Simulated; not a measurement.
## MgAu (Pm-3m) as a reference phase

Wanted: MgAu (Pm-3m) at rest, in the settings of the defect cells.

Program: an electronic-structure code. Level of theory: plane-wave PAW DFT, r2SCAN; relaxation of a reference phase for chemical potentials; PAW set soft_1. Results are calculated unless marked as measured.

## (1) The structure

It takes space group Pm-3m (No. 221, cubic). The conventional cell has a = 3.274 Å, b = 3.274 Å, c = 3.274 Å, α = 90.00°, β = 90.00°, γ = 90.00°. Nearest to Mg lie 8 Au at 2.83 Å. Au has 8 Mg at 2.83 Å nearest. Farther neighbours are not listed.

## (2) Reference phase

Lattice and positions are set free, within the symmetry that the program keeps.

Input file r2scan/input.yaml:

```yaml
crystal:
  lattice:
    - [3.273539, 0.0, 0.0]
    - [0.0, 3.273539, 0.0]
    - [0.0, 0.0, 3.273539]
  atoms:
    - { symbol: Mg, position: [0.5, 0.5, 0.5] }
    - { symbol: Au, position: [0.0, 0.0, 0.0] }
basis:
  ecutwfc: 500
  xc_grid: 2
hamiltonian:
  xc: r2scan
  pseudopotentials: { kind: paw, paw: { folder: soft_1 } }
kpoints:
  mp_grid: { grid: [12, 12, 12] }
scf:
  occupations: { method: fermi_dirac, width: 0.05 }
  max_iter: 150
output:
  forces: true
  stress: true
relax:
  f_tol: 0.01
  max_steps: 60
  cell: {}
checkpoint:
  write: "../r2scan.run"
  compress: false
  write_wavefunctions: false
  write_every: 100000
```

On the command line:

```
> dft run input.yaml --threads 4 --pin off --max-ram 6594MiB --backend cpu --events-out ev --progress --plain --runs-dir out
```

Numbers of over 12 decimals in the logs are rounded to 6 here.

The log of the run:

```text
[... repeated set-up lines and file paths are left out, and long positions are rounded to six places ...]
Engine: dft, aarch64-unknown-linux-gnu
Pseudopotentials: kind: paw
Pseudopotential: Mg, paw, valence charge 10, recommended cutoff 500 eV (meta_gga), soft_1/Mg.paw
Pseudopotential: Au, paw, valence charge 19, recommended cutoff 500 eV (meta_gga), soft_1/Au.paw
Functional definition: r2SCAN
  parameter k0 = 0.174
  parameter k1 = 0.065
  parameter a1 = 4.9479
  exchange = r2scan_x(k0 = k0, k1 = k1, a1 = a1)
  correlation = r2scan_c
Crystal: 2 atoms, lattice volume = 35.079 Å³
Basis set: ecut = 500 eV, 895 PW (Γ), exchange–correlation on 48×48×48 points (8 copies of the dense FFT grid, shifted against one another)
Bands: 19, of which v1, the nominal top of the filled ones, is band 15 counted from 1 (14 counted from 0)
Symmetry: 48 space group operations
Space group: Pm-3m (ITA 221), of the structure as read, at distance tolerance 3.3e-5 Å
k-points: 84 of 1728
Non-local potential: Mg, projectors of the file, l = 0: 3, l = 1: 2, l = 2: 1
Non-local potential: Au, projectors of the file, l = 0: 3, l = 1: 2, l = 2: 2, l = 3: 1
PAW form: soft (Blöchl's): semilocal exchange-correlation on the pseudo side does not see the compensation charge
PAW frozen core: Mg, regenerated for the run's functional (the file was generated under x = pbe(κ = 0.804, μ = 0.219515), c = pbe(β = 0.066725))
PAW frozen core: Au, regenerated for the run's functional (the file was generated under x = pbe(κ = 0.804, μ = 0.219515), c = pbe(β = 0.066725))
PAW one-centre angular grid: Mg, 302 points (default); XC on 224 Gauss nodes
PAW one-centre angular grid: Au, 590 points (default); XC on 160 Gauss nodes
Initial density: superposition of atomic densities (chi_scale 0.1, normalization cell, long waves kept (reshape's long-wave potential 0.00 eV rms))
Initial wavefunctions: pseudopotential atomic-orbital guess
Functional: x = r2scan, c = r2scan; τ floored in thin density (d = 2e-4 eV/Å³)
SCF iter   1: F=—  HF=-15095.097873 eV  |F-HF|=—  |Δ(HF+E_count)|=         —  Δρ=1.40e-1  dr2=9.84e0  dr2_τ=3.23e-1  ethr=3.10e-3  ⟨swp⟩=5.5  Hψ=7539  notcnv=0
preconditioner: auto → none  [metal: Δε(μ)=0.105 eV  Ē_g=9.859 eV  σ=0.050 eV  W_gap=0.45  n_scr=6 (ndim 8)  ℏωp=22.6 eV  f_vac=0.000  D(μ)=0.54/eV (n_scr^D=0)  sad-step TF]
SCF iter   2: F=—  HF=-15092.761759 eV  |F-HF|=—  |Δ(HF+E_count)|=    2.34e0  Δρ=4.31e-2  dr2=8.75e-1  dr2_τ=1.82e-1  ethr=3.10e-3  ⟨swp⟩=3.0  Hψ=3990  notcnv=0  defer=19
SCF iter   3: F=—  HF=-15092.732081 eV  |F-HF|=—  |Δ(HF+E_count)|=   2.97e-2  Δρ=1.12e-2  dr2=2.71e-2  dr2_τ=2.66e-3  ethr=3.02e-3  ⟨swp⟩=3.4  Hψ=3212  notcnv=0  defer=25
SCF iter   4: F=—  HF=-15092.765937 eV  |F-HF|=—  |Δ(HF+E_count)|=   3.39e-2  Δρ=5.18e-3  dr2=1.38e-2  dr2_τ=1.01e-3  ethr=9.36e-5  ⟨swp⟩=3.0  Hψ=3451  notcnv=0  defer=26
SCF iter   5: F=—  HF=-15092.762917 eV  |F-HF|=—  |Δ(HF+E_count)|=   3.02e-3  Δρ=1.39e-3  dr2=1.24e-3  dr2_τ=4.33e-5  ethr=4.77e-5  ⟨swp⟩=2.0  Hψ=2119  notcnv=0  defer=26
SCF iter   6: F=—  HF=-15092.763032 eV  |F-HF|=—  |Δ(HF+E_count)|=   1.15e-4  Δρ=1.04e-3  dr2=6.48e-4  dr2_τ=3.36e-5  ethr=4.27e-6  ⟨swp⟩=2.0  Hψ=2469  notcnv=0  defer=27
SCF iter   7: F=—  HF=-15092.762878 eV  |F-HF|=—  |Δ(HF+E_count)|=   1.54e-4  Δρ=4.42e-4  dr2=1.15e-4  dr2_τ=1.13e-6  ethr=2.23e-6  ⟨swp⟩=1.3  Hψ=1733  notcnv=0  defer=27
SCF iter   8: F=—  HF=-15092.762851 eV  |F-HF|=—  |Δ(HF+E_count)|=   2.70e-5  Δρ=7.99e-5  dr2=4.16e-6  dr2_τ=3.50e-8  ethr=3.96e-7  ⟨swp⟩=2.0  Hψ=1964  notcnv=0  defer=27
SCF iter   9: F=—  HF=-15092.762847 eV  |F-HF|=—  |Δ(HF+E_count)|=   3.81e-6  Δρ=9.03e-6  dr2=5.07e-8  dr2_τ=3.80e-10  ethr=3.45e-10  ⟨swp⟩=3.7  Hψ=6485  notcnv=0
SCF iter  10: F=-15092.762847 eV  HF=-15092.762847 eV  |F-HF|=9.09e-11  |Δ(HF+E_count)|=   1.26e-8  Δρ=5.01e-7  dr2=1.34e-10  dr2_τ=7.61e-12  ethr=1.75e-10  ⟨swp⟩=2.3  Hψ=5220  notcnv=0
SCF 1 converged in 10 iterations: F = -15092.762847 eV  dr2 = 1.34e-10
  greatest PAW one-centre occupation: 1.001 electrons in one spin orbital (limit 2), on the Au atom at site 1 (counted from 0), in its partial waves of l = 0
relax step   1: F+E_penalty+E_count = -15092.76284718 eV  Δ(F+E_penalty+E_count) = +0.000e0 eV  max|allowed force component| = 3.497e-29 eV/Å  Δτ_max = 0.0000 Å  P = -0.081 GPa  Ω = 35.079 Å³  (10 SCF iters, dr2 threshold 1.00e-7 eV, accepted)
[... the SCF cycles and remarks between the steps are left out from here to the last step ...]
relax step   2: F+E_penalty+E_count = -15092.76286446 eV  Δ(F+E_penalty+E_count) = -1.728e-5 eV  max|allowed force component| = 2.183e-29 eV/Å  Δτ_max = 0.0000 Å  P = +0.062 GPa  Ω = 35.024 Å³  energy of the carried Pulay correction = +1.385e-5 eV  (5 SCF iters, dr2 threshold 1.66e-8 eV, accepted)
relax step   3: F+E_penalty+E_count = -15092.76286305 eV  Δ(F+E_penalty+E_count) = +1.408e-6 eV  max|allowed force component| = 3.353e-30 eV/Å  Δτ_max = 0.0000 Å  P = -0.000 GPa  Ω = 35.048 Å³  energy of the carried Pulay correction = +7.879e-6 eV  (5 SCF iters, dr2 threshold 9.54e-9 eV, accepted)
Initial wavefunctions: pseudopotential atomic-orbital guess (no wavefunctions were taken with the density)
iter 1 solved again at ethr=7.90e-9 eV; its pass at ethr=3.10e-3 eV (dr2=2.29e-6 eV) is discarded
SCF iter   1: F=—  HF=-15092.762856 eV  |F-HF|=—  |Δ(HF+E_count)|=         —  Δρ=1.37e-6  dr2=1.46e-10  dr2_τ=6.47e-10  ethr=7.90e-9  ⟨swp⟩=4.4  Hψ=12907  notcnv=0
SCF iter   2: F=—  HF=-15092.762856 eV  |F-HF|=—  |Δ(HF+E_count)|=   7.69e-8  Δρ=7.48e-7  dr2=6.39e-11  dr2_τ=2.63e-11  ethr=1.00e-12  ⟨swp⟩=3.0  Hψ=3166  notcnv=0
SCF iter   3: F=-15092.762856 eV  HF=-15092.762856 eV  |F-HF|=9.09e-12  |Δ(HF+E_count)|=  6.73e-11  Δρ=3.70e-7  dr2=1.98e-11  dr2_τ=9.60e-12  ethr=1.00e-12  ⟨swp⟩=4.4  Hψ=7355  notcnv=0
SCF 4 converged in 3 iterations: F = -15092.762856 eV  dr2 = 1.98e-11
relax step   4: F+E_penalty+E_count = -15092.76285621 eV  Δ(F+E_penalty+E_count) = +6.843e-6 eV  max|allowed force component| = 7.363e-30 eV/Å  Δτ_max = 0.0000 Å  P = -0.000 GPa  Ω = 35.048 Å³  stress off target by 1.80e-4 GPa  SCF on the basis re-selected at this cell (its energy is not comparable with the rows above)  (3 SCF iters)
basis re-selected at this cell: Δ(F+E_penalty+E_count) = +6.843e-6 eV, ΔP = -0.000 GPa vs the last step (what re-selecting the basis moved, of the pressure what is left beyond the Pulay correction that the steps carried, after the strain that the cell walked [...]
SCF converged after 3 iterations
Free energy (F): -15092.762856 eV
Harris-Foulkes:  -15092.762856 eV  (|F-HF|=9.09e-12)
Internal energy: -15092.757997 eV  (E = F + TS)
E sigma→0 (E₀):  -15092.760427 eV
Entropy (-TS):   -0.004859 eV (-2.429 meV/atom)
Fermi energy:    13.956013 eV
--- Per-component energies (eV) ---
  E_band       = -649.786949
  E_kinetic    = 648.798711
  E_local      = -3574.039515  (includes V_loc(G=0)·N_el)
  E_nonlocal   = 292.571394
  E_hartree    = 1379.275180
  E_xc         = -231.682329
  E_vxc        = -329.692007  (∫ρ·V_xc dr)
  E_paw        = -10059.382340  (= ΣΔE_a)
  E_vpaw       = -469.276501  (= ΣTr[D̂ρ^β])
  E_aug_tail   = 0.000063  (compensation charges beyond the density's cutoff)
  E_vtau       = 23.300759  (kinetic-family band-sum trace: ∫τ·v_τ [+ j·A + Jᵃ·Aᵃ] dr)
  E_ewald      = -3548.096506
  E_core_change = -0.202656  (= ΣΔE_core)
  E_smearing   = -0.004859  (= −TS)
  E_closure    = -0.000000  (closes the sum)
  Σ components = -15092.762856   (vs F -15092.762856, Δ=0.00e0)
--- Forces (eV/Å), atoms counted from 1 ---
  atom   1  Mg    -0.00000000    -0.00000000    -0.00000000
  atom   2  Au     0.00000000     0.00000000     0.00000000
  max |Σ_I F_I| component: 1.47e-29 eV/Å
--- Stress (GPa, compression-positive) ---
       -0.000180       0.000000       0.000000
        0.000000      -0.000180      -0.000000
        0.000000      -0.000000      -0.000180
  P = ⅓ Tr σ = -0.0002 GPa (-0.002 kbar)
--- Relaxed structure (3 steps of the walk, 3 accepted, 1 SCFs on fresh bases) ---
  F+E_penalty+E_count = -15092.76285621 eV   max|allowed force component| = 7.363e-30 eV/Å   (the final SCF, on the basis selected at the relaxed cell)
  cell:  # Å, volume = 35.0481 Å³
    - [3.272563, 0, 0.0]
    - [0, 3.272563, 0]
    - [0.0, 0, 3.272563]
  atoms:
    - { symbol: Mg, position: [0.5, 0.5, 0.5] }
    - { symbol: Au, position: [0, 0, 0] }
```

Elapsed: 5 s, on 4 threads of Arm Neoverse V2, shared host; peak memory 0.39 GiB.

Little changed from the start: no atom moved by 0.005 Å and no cell edge by 0.1 %.

This step gave:

| Quantity | Value |
| --- | --- |
| energy per atom on the program's zero | -7546.3802 eV |

## (3) Outcome

- formation energy from Mg (hcp) and Au (fcc): -0.607 eV/atom
- volume per atom, start and end: 17.54 and 17.52 Å³
- cell vectors at the end, lengths: 3.273, 3.273, 3.273 Å

In words: The energy per atom is on the program's own zero and has a meaning only in differences between runs alike.

[Logs are printed without paths, hosts, clocks, repeated set-up lines and the standing remarks that a program may print on its own settings, such as how far it seeks lower states.]

[Elemental Th, Pa, Ac and Ra were run at their measured lattice, without relaxation.]

[Hosts, paths, dates, database ids (printed as entryN), source tags and the programs' standing remarks are cut or masked in the printed files.]
